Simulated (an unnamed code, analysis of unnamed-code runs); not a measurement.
**Si_Al (−1) in a 72-atom cell of AlN (P6_3mc)**

How does the lattice of AlN (P6_3mc) respond to Si_Al at charge −1, and which states lie at the filling edge? The model is a cell of 72 host atoms with 1 Al taken out and 1 Si put in.

Main program and level: unnamed code; plane-wave PAW DFT, PBE; relaxation and single points of a defect supercell at fixed charge in a uniform background.

## Step 1: Set-up

The cell holds 72 atoms: 35 Al, 36 N and 1 Si. Its edges and angles: a = 9.389 Å, b = 9.389 Å, c = 10.035 Å, α = 90.0°, β = 90.0°, γ = 120.0°. It derives from AlN (space group P6_3mc). Nearest the centre at fractional (0.444, 0.556, 0.500): Si34 at 0.00 Å, N11 at 1.90 Å, N43 at 1.90 Å, N35 at 1.90 Å, N40 at 1.91 Å, Al9 at 3.09 Å, Al13 at 3.09 Å, Al41 at 3.09 Å. The cell carries charge −1.

Coordinates:

```xyz
72
Lattice="9.3893 0.0000 0.0000 -4.6946 8.1313 0.0000 0.0000 0.0000 10.0348" Properties=species:S:1:pos:R:3 pbc="T T T"
Al    1.5649    0.9035    2.5049
Al    0.0000    1.8070    5.0136
N     1.5649    0.9035    4.4192
N     0.0000    1.8070    1.9104
Al    1.5649    0.9035    7.5223
Al    0.0000    1.8070   10.0310
N     1.5649    0.9035    9.4366
N     0.0000    1.8070    6.9279
Al    0.0000    3.6139    2.5049
Al   -1.5649    4.5174    5.0136
N     0.0000    3.6139    4.4192
N    -1.5649    4.5174    1.9104
Al    0.0000    3.6139    7.5223
Al   -1.5649    4.5174   10.0310
N     0.0000    3.6139    9.4366
N    -1.5649    4.5174    6.9279
Al   -1.5649    6.3244    2.5049
Al   -3.1298    7.2279    5.0136
N    -1.5649    6.3244    4.4192
N    -3.1298    7.2279    1.9104
Al   -1.5649    6.3244    7.5223
Al   -3.1298    7.2279   10.0310
N    -1.5649    6.3244    9.4366
N    -3.1298    7.2279    6.9279
Al    4.6946    0.9035    2.5049
Al    3.1298    1.8070    5.0136
N     4.6946    0.9035    4.4192
N     3.1298    1.8070    1.9104
Al    4.6946    0.9035    7.5223
Al    3.1298    1.8070   10.0310
N     4.6946    0.9035    9.4366
N     3.1298    1.8070    6.9279
Al    3.1298    3.6139    2.5049
Si    1.5649    4.5174    5.0136
N     3.1298    3.6139    4.4192
N     1.5649    4.5174    1.9104
Al    3.1298    3.6139    7.5223
Al    1.5649    4.5174   10.0310
N     3.1298    3.6139    9.4366
N     1.5649    4.5174    6.9279
Al    1.5649    6.3244    2.5049
Al    0.0000    7.2279    5.0136
N     1.5649    6.3244    4.4192
N     0.0000    7.2279    1.9104
Al    1.5649    6.3244    7.5223
Al    0.0000    7.2279   10.0310
N     1.5649    6.3244    9.4366
N     0.0000    7.2279    6.9279
Al    7.8244    0.9035    2.5049
Al    6.2595    1.8070    5.0136
N     7.8244    0.9035    4.4192
N     6.2595    1.8070    1.9104
Al    7.8244    0.9035    7.5223
Al    6.2595    1.8070   10.0310
N     7.8244    0.9035    9.4366
N     6.2595    1.8070    6.9279
Al    6.2595    3.6139    2.5049
Al    4.6946    4.5174    5.0136
N     6.2595    3.6139    4.4192
N     4.6946    4.5174    1.9104
Al    6.2595    3.6139    7.5223
Al    4.6946    4.5174   10.0310
N     6.2595    3.6139    9.4366
N     4.6946    4.5174    6.9279
Al    4.6946    6.3244    2.5049
Al    3.1298    7.2279    5.0136
N     4.6946    6.3244    4.4192
N     3.1298    7.2279    1.9104
Al    4.6946    6.3244    7.5223
Al    3.1298    7.2279   10.0310
N     4.6946    6.3244    9.4366
N     3.1298    7.2279    6.9279
```

Screening for the image-charge correction: ε∞ = (4.49, 4.49, 4.72), ε0 = (8.15, 8.15, 9.65), computed on the host (DFPT, PBEsol, on the r2SCAN cell), and a cell off the functional's own equilibrium shifts the ionic part.

The cell's shortest repeat is 9.4 Å.

Spin is on, and the cell's moment is fixed at 2 μB.

## Step 2: Relaxing the atoms, PBE

Each atom starts 0.05 Å or so off its site in a random direction: a symmetric start keeps its symmetry, and would miss off-centre moves and Jahn–Teller distortions. Forces are taken at the zone centre alone. The cell holds 1 electron more than the neutral one, with a uniform background that keeps it neutral on the whole. The moment is locked at 2 μB to get this spin state; other moments, where tried, are runs of their own.

File qm1_M2.relax_smeared/input.yaml:

```yaml
crystal:
  lattice:
    - [9.38927087, 9.0e-08, 0.0]
    - [-4.69463551, 8.13134706, 0.0]
    - [0.0, 0.0, 10.03480661]
  atoms:
    - { symbol: Al, position: [0.22222222, 0.11111111, 0.24961769] }
    - { symbol: Al, position: [0.11111111, 0.22222222, 0.49961769] }
    - { symbol: "N", position: [0.22222222, 0.11111111, 0.44038231] }
    - { symbol: "N", position: [0.11111111, 0.22222222, 0.19038231] }
    - { symbol: Al, position: [0.22222222, 0.11111111, 0.74961769] }
    - { symbol: Al, position: [0.11111111, 0.22222222, 0.99961769] }
    - { symbol: "N", position: [0.22222222, 0.11111111, 0.94038231] }
    - { symbol: "N", position: [0.11111111, 0.22222222, 0.69038231] }
    - { symbol: Al, position: [0.22222222, 0.44444444, 0.24961769] }
    - { symbol: Al, position: [0.11111111, 0.55555556, 0.49961769] }
    - { symbol: "N", position: [0.22222222, 0.44444444, 0.44038231] }
    - { symbol: "N", position: [0.11111111, 0.55555556, 0.19038231] }
    - { symbol: Al, position: [0.22222222, 0.44444444, 0.74961769] }
    - { symbol: Al, position: [0.11111111, 0.55555556, 0.99961769] }
    - { symbol: "N", position: [0.22222222, 0.44444444, 0.94038231] }
    - { symbol: "N", position: [0.11111111, 0.55555556, 0.69038231] }
    - { symbol: Al, position: [0.22222222, 0.77777778, 0.24961769] }
    - { symbol: Al, position: [0.11111111, 0.88888889, 0.49961769] }
    - { symbol: "N", position: [0.22222222, 0.77777778, 0.44038231] }
    - { symbol: "N", position: [0.11111111, 0.88888889, 0.19038231] }
    - { symbol: Al, position: [0.22222222, 0.77777778, 0.74961769] }
    - { symbol: Al, position: [0.11111111, 0.88888889, 0.99961769] }
    - { symbol: "N", position: [0.22222222, 0.77777778, 0.94038231] }
    - { symbol: "N", position: [0.11111111, 0.88888889, 0.69038231] }
    - { symbol: Al, position: [0.55555556, 0.11111111, 0.24961769] }
    - { symbol: Al, position: [0.44444444, 0.22222222, 0.49961769] }
    - { symbol: "N", position: [0.55555556, 0.11111111, 0.44038231] }
    - { symbol: "N", position: [0.44444444, 0.22222222, 0.19038231] }
    - { symbol: Al, position: [0.55555556, 0.11111111, 0.74961769] }
    - { symbol: Al, position: [0.44444444, 0.22222222, 0.99961769] }
    - { symbol: "N", position: [0.55555556, 0.11111111, 0.94038231] }
    - { symbol: "N", position: [0.44444444, 0.22222222, 0.69038231] }
    - { symbol: Al, position: [0.55555556, 0.44444444, 0.24961769] }
    - { symbol: Si, position: [0.44444444, 0.55555556, 0.49961769] }
    - { symbol: "N", position: [0.55555556, 0.44444444, 0.44038231] }
    - { symbol: "N", position: [0.44444444, 0.55555556, 0.19038231] }
    - { symbol: Al, position: [0.55555556, 0.44444444, 0.74961769] }
    - { symbol: Al, position: [0.44444444, 0.55555556, 0.99961769] }
    - { symbol: "N", position: [0.55555556, 0.44444444, 0.94038231] }
    - { symbol: "N", position: [0.44444444, 0.55555556, 0.69038231] }
    - { symbol: Al, position: [0.55555556, 0.77777778, 0.24961769] }
    - { symbol: Al, position: [0.44444444, 0.88888889, 0.49961769] }
    - { symbol: "N", position: [0.55555556, 0.77777778, 0.44038231] }
    - { symbol: "N", position: [0.44444444, 0.88888889, 0.19038231] }
    - { symbol: Al, position: [0.55555556, 0.77777778, 0.74961769] }
    - { symbol: Al, position: [0.44444444, 0.88888889, 0.99961769] }
    - { symbol: "N", position: [0.55555556, 0.77777778, 0.94038231] }
    - { symbol: "N", position: [0.44444444, 0.88888889, 0.69038231] }
    - { symbol: Al, position: [0.88888889, 0.11111111, 0.24961769] }
    - { symbol: Al, position: [0.77777778, 0.22222222, 0.49961769] }
    - { symbol: "N", position: [0.88888889, 0.11111111, 0.44038231] }
    - { symbol: "N", position: [0.77777778, 0.22222222, 0.19038231] }
    - { symbol: Al, position: [0.88888889, 0.11111111, 0.74961769] }
    - { symbol: Al, position: [0.77777778, 0.22222222, 0.99961769] }
    - { symbol: "N", position: [0.88888889, 0.11111111, 0.94038231] }
    - { symbol: "N", position: [0.77777778, 0.22222222, 0.69038231] }
    - { symbol: Al, position: [0.88888889, 0.44444444, 0.24961769] }
    - { symbol: Al, position: [0.77777778, 0.55555556, 0.49961769] }
    - { symbol: "N", position: [0.88888889, 0.44444444, 0.44038231] }
    - { symbol: "N", position: [0.77777778, 0.55555556, 0.19038231] }
    - { symbol: Al, position: [0.88888889, 0.44444444, 0.74961769] }
    - { symbol: Al, position: [0.77777778, 0.55555556, 0.99961769] }
    - { symbol: "N", position: [0.88888889, 0.44444444, 0.94038231] }
    - { symbol: "N", position: [0.77777778, 0.55555556, 0.69038231] }
    - { symbol: Al, position: [0.88888889, 0.77777778, 0.24961769] }
    - { symbol: Al, position: [0.77777778, 0.88888889, 0.49961769] }
    - { symbol: "N", position: [0.88888889, 0.77777778, 0.44038231] }
    - { symbol: "N", position: [0.77777778, 0.88888889, 0.19038231] }
    - { symbol: Al, position: [0.88888889, 0.77777778, 0.74961769] }
    - { symbol: Al, position: [0.77777778, 0.88888889, 0.99961769] }
    - { symbol: "N", position: [0.88888889, 0.77777778, 0.94038231] }
    - { symbol: "N", position: [0.77777778, 0.88888889, 0.69038231] }
  host:
    repeats: [3, 3, 2]
    atoms:
      - { symbol: Al, position: [0.66666667, 0.33333333, 0.49923537] }
      - { symbol: Al, position: [0.33333333, 0.66666667, 0.99923537] }
      - { symbol: "N", position: [0.66666667, 0.33333333, 0.88076463] }
      - { symbol: "N", position: [0.33333333, 0.66666667, 0.38076463] }
total_charge: -1
basis:
  ecutwfc: 420
  xc_grid: 2
hamiltonian:
  xc: pbe
  pseudopotentials: { kind: paw, paw: { folder: soft_1 } }
kpoints:
  mp_grid: { grid: [1, 1, 1] }
magnetization:
  spin_polarized: true
  initial_magnetization: 2
  spin_locking: { lock_magnetization: hard }
scf:
  occupations: { method: fermi_dirac, width: 0.01 }
  max_iter: 80
output:
  forces: true
  charged_corrections:
    epsilon: [4.49, 4.49, 4.72]
    static_epsilon: [8.15, 8.15, 9.65]
    defect_position: [0.444444, 0.555556, 0.499618]
relax:
  f_tol: 0.01
  max_steps: 80
  random_displacement: { amplitude: 0.05, seed: 8631 }
checkpoint:
  write: "../qm1_M2.relax_smeared.run"
  compress: false
  write_wavefunctions: true
  write_every: 100000
```

Command:

```
> dft run input.yaml --threads 4 --pin off --max-ram 7536MiB --backend cpu --events-out ev --progress --plain --runs-dir out
```

Numbers of over 12 decimals in the logs are rounded to 6 here.

The program printed:

```text
[... repeated set-up lines and file paths are left out, and long positions are rounded to six places ...]
Engine: dft, aarch64-unknown-linux-gnu
Pseudopotentials: kind: paw
Pseudopotential: Al, paw, valence charge 3, recommended cutoff 420 eV (normal), soft_1/Al.paw
Pseudopotential: N, paw, valence charge 5, recommended cutoff 420 eV (normal), soft_1/N.paw
Pseudopotential: Si, paw, valence charge 4, recommended cutoff 420 eV (normal), soft_1/Si.paw
Functional definition: PBE
  parameter kappa = 0.804
  parameter beta = 0.066725
  exchange = pbe_x(kappa = kappa, mu = beta*pi^2/3)
  correlation = pbe_c(beta = beta)
Crystal: 72 atoms, lattice volume = 766.132 Å³
Basis set: ecut = 420 eV, 14913 PW (Γ), exchange–correlation on 128×128×144 points (8 copies of the dense FFT grid, shifted against one another)
Bands: 218, of which v1, the nominal top of the filled ones, is band 145 counted from 1 (144 counted from 0)
Symmetry: 1 space group operations
k-points: 1
Non-local potential: Al, projectors of the file, l = 0: 2, l = 1: 2, l = 2: 1
Non-local potential: N, projectors of the file, l = 0: 2, l = 1: 2, l = 2: 1
Non-local potential: Si, projectors of the file, l = 0: 2, l = 1: 2, l = 2: 1
PAW form: soft (Blöchl's): semilocal exchange-correlation on the pseudo side does not see the compensation charge
PAW one-centre angular grid: Al, 110 points (default); XC on 64 Gauss nodes
PAW one-centre angular grid: N, 110 points (default); XC on 64 Gauss nodes
PAW one-centre angular grid: Si, 110 points (default); XC on 64 Gauss nodes
Initial density: superposition of atomic densities (chi_scale 0.1, normalization cell, long waves kept (reshape's long-wave potential 0.03 eV rms))
Starting moments: Σ|m| = 2 μB on 72 of 72 sites
Initial wavefunctions: pseudopotential atomic-orbital guess
Functional: x = pbe(κ = 0.804, μ = 0.219515), c = pbe(β = 0.066725)
SCF iter   1: F=—  HF=-33400.994073 eV  |F-HF|=—  |Δ(HF+E_count)|=         —  Δρ=6.72e-2 (↑6.64e-2 ↓6.72e-2)  dr2=1.69e2  dr2_m=4.08e-2  M=2.000 μB ∫|m|=2.000 μB  β_m=0.30  ethr=3.10e-3  ⟨swp⟩=6.0  Hψ=1928  notcnv=0  defer=10
preconditioner: auto → Resta (q_TF=auto, 2.320 Å⁻¹)  ε∞=3.7  [insulator: Δε(μ)=0.240 eV  Ē_g=13.985 eV  σ=0.010 eV  W_gap=1.00  n_scr=162 (ndim 8)  ℏωp=22.8 eV  f_vac=0.000  D(μ)=0.00/eV (n_scr^D=0)  ε∞_Penn≈3.7]
spin=Collinear: Resta preconditioning applied to the charge; magnetization (m = ρ↑ − ρ↓) channel mixes plain (no charge-response kernel on spin).
SCF iter   2: F=—  HF=-33362.343494 eV  |F-HF|=—  |Δ(HF+E_count)|=    3.87e1  Δρ=3.25e-2 (↑3.11e-2 ↓3.25e-2)  dr2=3.90e1  dr2_m=1.27e-2  M=2.000 μB ∫|m|=2.003 μB  β_m=0.42  ethr=3.10e-3  ⟨swp⟩=2.0  Hψ=808  notcnv=0  defer=130
SCF iter   3: F=—  HF=-33352.062960 eV  |F-HF|=—  |Δ(HF+E_count)|=    1.03e1  Δρ=1.40e-2 (↑1.37e-2 ↓1.40e-2)  dr2=3.35e0  dr2_m=7.95e-3  M=2.000 μB ∫|m|=2.025 μB  β_m=0.68  ethr=3.10e-3  ⟨swp⟩=2.5  Hψ=791  notcnv=0  defer=134
SCF iter   4: F=—  HF=-33351.763614 eV  |F-HF|=—  |Δ(HF+E_count)|=   2.99e-1  Δρ=2.94e-3 (↑2.94e-3 ↓2.42e-3)  dr2=2.58e-1  dr2_m=2.57e-3  M=2.000 μB ∫|m|=2.075 μB  β_m=0.63  ethr=1.16e-3  ⟨swp⟩=2.0  Hψ=513  notcnv=0  defer=134
SCF iter   5: F=—  HF=-33351.749277 eV  |F-HF|=—  |Δ(HF+E_count)|=   1.43e-2  Δρ=8.05e-4 (↑8.05e-4 ↓7.53e-4)  dr2=1.44e-2  dr2_m=3.79e-4  M=2.000 μB ∫|m|=2.086 μB  β_m=0.67  ethr=8.91e-5  ⟨swp⟩=3.5  Hψ=579  notcnv=0  defer=134
SCF iter   6: F=—  HF=-33351.757020 eV  |F-HF|=—  |Δ(HF+E_count)|=   7.74e-3  Δρ=3.55e-4 (↑3.55e-4 ↓3.04e-4)  dr2=2.59e-3  dr2_m=8.83e-5  M=2.000 μB ∫|m|=2.091 μB  β_m=0.82  ethr=4.97e-6  ⟨swp⟩=2.5  Hψ=701  notcnv=0  defer=134
SCF iter   7: F=—  HF=-33351.759112 eV  |F-HF|=—  |Δ(HF+E_count)|=   2.09e-3  Δρ=1.15e-4 (↑1.15e-4 ↓1.06e-4)  dr2=3.66e-4  dr2_m=4.05e-6  M=2.000 μB ∫|m|=2.094 μB  β_m=0.80  ethr=8.92e-7  ⟨swp⟩=2.5  Hψ=605  notcnv=0  defer=134
SCF iter   8: F=—  HF=-33351.759854 eV  |F-HF|=—  |Δ(HF+E_count)|=   7.43e-4  Δρ=4.59e-5 (↑4.52e-5 ↓4.59e-5)  dr2=6.55e-5  dr2_m=4.15e-7  M=2.000 μB ∫|m|=2.094 μB  β_m=0.76  ethr=1.26e-7  ⟨swp⟩=2.0  Hψ=651  notcnv=0  defer=134
SCF iter   9: F=—  HF=-33351.759850 eV  |F-HF|=—  |Δ(HF+E_count)|=   4.09e-6  Δρ=1.64e-5 (↑1.64e-5 ↓1.39e-5)  dr2=6.79e-6  dr2_m=1.12e-7  M=2.000 μB ∫|m|=2.094 μB  β_m=0.75  ethr=2.26e-8  ⟨swp⟩=2.0  Hψ=592  notcnv=0  defer=134
SCF iter  10: F=—  HF=-33351.759851 eV  |F-HF|=—  |Δ(HF+E_count)|=   6.37e-7  Δρ=4.26e-6 (↑4.26e-6 ↓3.07e-6)  dr2=3.60e-7  dr2_m=2.24e-8  M=2.000 μB ∫|m|=2.094 μB  β_m=0.84  ethr=8.62e-10  ⟨swp⟩=3.5  Hψ=1025  notcnv=0
SCF iter  11: F=-33351.759851 eV  HF=-33351.759851 eV  |F-HF|=7.50e-8  |Δ(HF+E_count)|=   2.00e-7  Δρ=2.03e-6 (↑2.03e-6 ↓1.72e-6)  dr2=1.18e-7  dr2_m=2.89e-9  M=2.000 μB ∫|m|=2.094 μB  ethr=1.24e-10  ⟨swp⟩=3.0  Hψ=900  notcnv=0
SCF 1 converged in 11 iterations: F = -33351.759851 eV  dr2 = 1.18e-7
  greatest PAW one-centre occupation: 0.809 electrons in one spin orbital (limit 2), on the N atom at site 10 (counted from 0), in its partial waves of l = 0
relax step   1: F+E_penalty+E_count = -33351.75985104 eV  Δ(F+E_penalty+E_count) = +0.000e0 eV  max|allowed force component| = 2.244e0 eV/Å  Δτ_max = 0.0000 Å  (11 SCF iters, dr2 threshold 2.50e-6 eV, accepted)
[...]
relax step   2: F+E_penalty+E_count = -33353.26823236 eV  Δ(F+E_penalty+E_count) = -1.508e0 eV  max|allowed force component| = 1.446e0 eV/Å  Δτ_max = 0.0954 Å  (6 SCF iters, dr2 threshold 1.00e-4 eV, accepted)
relax step   3: F+E_penalty+E_count = -33354.03268791 eV  Δ(F+E_penalty+E_count) = -7.645e-1 eV  max|allowed force component| = 3.701e-1 eV/Å  Δτ_max = 0.1108 Å  (6 SCF iters, dr2 threshold 1.00e-4 eV, accepted)
relax step   4: F+E_penalty+E_count = -33354.07209272 eV  Δ(F+E_penalty+E_count) = -3.940e-2 eV  max|allowed force component| = 1.548e-1 eV/Å  Δτ_max = 0.0247 Å  (6 SCF iters, dr2 threshold 8.97e-6 eV, accepted)
relax step   5: F+E_penalty+E_count = -33354.07584544 eV  Δ(F+E_penalty+E_count) = -3.753e-3 eV  max|allowed force component| = 7.258e-2 eV/Å  Δτ_max = 0.0055 Å  (6 SCF iters, dr2 threshold 1.57e-6 eV, accepted)
relax step   6: F+E_penalty+E_count = -33354.07648244 eV  Δ(F+E_penalty+E_count) = -6.370e-4 eV  max|allowed force component| = 4.803e-2 eV/Å  Δτ_max = 0.0044 Å  (6 SCF iters, dr2 threshold 9.22e-7 eV, accepted)
relax step   7: F+E_penalty+E_count = -33354.07728537 eV  Δ(F+E_penalty+E_count) = -8.029e-4 eV  max|allowed force component| = 1.730e-2 eV/Å  Δτ_max = 0.0111 Å  (7 SCF iters, dr2 threshold 5.07e-7 eV, accepted)
[...]
relax step   8: F+E_penalty+E_count = -33354.07748568 eV  Δ(F+E_penalty+E_count) = -2.003e-4 eV  max|allowed force component| = 8.835e-3 eV/Å  Δτ_max = 0.0041 Å  (7 SCF iters, accepted)
NSCF: frozen V_eff on 1 k-points
the band table was solved once a step of the walk had ended and its energy, with any forces and stress, was formed, with the checks that follow a solve (2213 applications of the Hamiltonian). They found nothing against the state; [...]
SCF converged after 7 iterations
Stability checked in part: among states of this total moment the steps that led to this state did not find it unstable. No probe was made; neither looks for a lower state of another moment (fixed_total_moment; see scf.lower_state_search)
Magnetization: 2.0000 μB (146.0000 up, 144.0000 down)
Absolute magnetization: 2.0706 μB (∫|ρ↑−ρ↓|, with the PAW one-centre terms)
Spin contamination: 0.0035 ħ² per cell (⟨S²⟩ above its minimum at these occupations)
Per-site moments (μB) at R_I (Å): [(0.00283693, 0.783378), (0.014056, 0.780813), (0.015930, 0.774632), [... 69 left out ...]
Free energy (F): -33354.077486 eV
Harris-Foulkes:  -33354.077486 eV  (|F-HF|=8.00e-11)
Internal energy: -33354.077486 eV  (E = F + TS)
E sigma→0 (E₀):  -33354.077486 eV
Fermi energy:    11.156019 (↑ 11.622682, ↓ 9.002154) eV
--- Per-component energies (eV) ---
  E_band       = 528.551921
  E_kinetic    = 5660.841681
  E_local      = -7672.805955  (includes V_loc(G=0)·N_el)
  E_nonlocal   = 1610.540120
  E_hartree    = 2833.952220
  E_xc         = -3588.262217
  E_vxc        = -3875.376027  (∫ρ·V_xc dr)
  E_paw        = -21562.001258  (= ΣΔE_a)
  E_vpaw       = -862.582951  (= ΣTr[D̂ρ^β])
  E_aug_tail   = 0.031153  (compensation charges beyond the density's cutoff)
  E_ewald      = -10636.373230
  E_smearing   = -0.000000  (= −TS)
  E_closure    = 0.000000  (closes the sum)
  E_deformation_potential = -16.856822  (in the stress; not in F)
  Σ components = -33354.077486   (vs F -33354.077486, Δ=0.00e0)
--- Forces (eV/Å), atoms counted from 1 ---
  atom   1  Al     0.00010077    -0.00115013     0.00276170
  atom   2  Al    -0.00292571    -0.00093147     0.00139933
  [... 6 atoms left out ...]
  atom   9  Al    -0.00320551     0.00132978     0.00275783
  [... 1 atom left out ...]
  atom  11  N     -0.00418812     0.00081025    -0.00165970
  [... 1 atom left out ...]
  atom  13  Al     0.00096375    -0.00230533    -0.00592549
  [... 19 atoms left out ...]
  atom  33  Al     0.00408269     0.00498552     0.00131426
  atom  34  Si     0.00069894     0.00883539     0.00593511
  atom  35  N      0.00543402     0.00141402    -0.00604114
  [... 4 atoms left out ...]
  atom  40  N     -0.00125363     0.00079971     0.00091560
  atom  41  Al     0.00217879    -0.00539838    -0.00810401
  [... 1 atom left out ...]
  atom  43  N     -0.00402697    -0.00567056     0.00153247
  [... 1 atom left out ...]
  atom  45  Al    -0.00180189    -0.00267830     0.00318287
  [... 27 atoms left out ...]
  max |Σ_I F_I| component: 1.03e-4 eV/Å
--- Charged-cell corrections in eV (Makov–Payne, q = -1.000 e, ε = [8.150, 8.150, 9.650]) ---
  F (periodic)     = -33354.077486  (uncorrected; the corrections below are reported, never added to it)
  E_corr1          = +0.260789  (monopole, q²α_M/2ε̄L, of the cell on which ε is isotropic)
  F Makov-Payne    = -33353.816696  (F + E_corr1; no measured alignment; for a localised charge, not one spread in a band: unchecked)
  no potential alignment in this run, which stands beside a crystal: run the host's input off dft write-host-input, and read the two finished runs by dft place-levels (neither reads a slab, a wire or a sheet, whose cell leaves a vacuum)
--- Band table (eV) ---
  k-point 0 ↑: bands = ["-8.2983", "-7.5930", "-7.2581", "-7.0681", [... 210 left out ...] "17.2928", "17.4208", "17.4737", "17.6251"]
  k-point 0 ↓: bands = ["-8.2387", "-7.5441", "-7.2286", "-7.0442", [... 210 left out ...] "17.4913", "17.5481", "17.6387", "17.7083"]
--- Relaxed structure (8 steps of the walk, 8 accepted, 0 SCFs on fresh bases) ---
  F+E_penalty+E_count = -33354.07748568 eV   max|allowed force component| = 8.835e-3 eV/Å
  atoms:
    - { symbol: Al, position: [0.222396, 0.110906, 0.247889] }
    - { symbol: Al, position: [0.122445, 0.227259, 0.503032] }
    [... 6 atoms left out ...]
    - { symbol: Al, position: [0.223681, 0.446345, 0.246231] }
    [... 1 atom left out ...]
    - { symbol: N, position: [0.231426, 0.453363, 0.438914] }
    [... 1 atom left out ...]
    - { symbol: Al, position: [0.221444, 0.443188, 0.749547] }
    [... 19 atoms left out ...]
    - { symbol: Al, position: [0.556537, 0.446313, 0.246264] }
    - { symbol: Si, position: [0.435978, 0.538077, 0.504899] }
    - { symbol: N, position: [0.555809, 0.453335, 0.438958] }
    [... 4 atoms left out ...]
    - { symbol: N, position: [0.445425, 0.556932, 0.684418] }
    - { symbol: Al, position: [0.555473, 0.777063, 0.252678] }
    [... 1 atom left out ...]
    - { symbol: N, position: [0.546175, 0.758401, 0.447137] }
    [... 1 atom left out ...]
    - { symbol: Al, position: [0.557588, 0.781259, 0.748554] }
    [... 27 atoms left out ...]
```

It took 49 s on 4 threads of Arm Neoverse V2, shared host; peak memory 1.3 GiB.

(Continued in part 2 of 2.)

[Logs are printed without paths, hosts, clocks, repeated set-up lines and the standing remarks that a program may print on its own settings, such as how far it seeks lower states.]

[Hosts, paths, dates, database ids (printed as entryN), source tags and the programs' standing remarks are cut or masked in the printed files.]

[A defect's name tells the site on which it was built; relaxed atoms can leave that site.]

[For some hosts the program warned that the k-mesh of the response run may be too coarse for force constants and the static dielectric constant; such warnings are not shown here.]
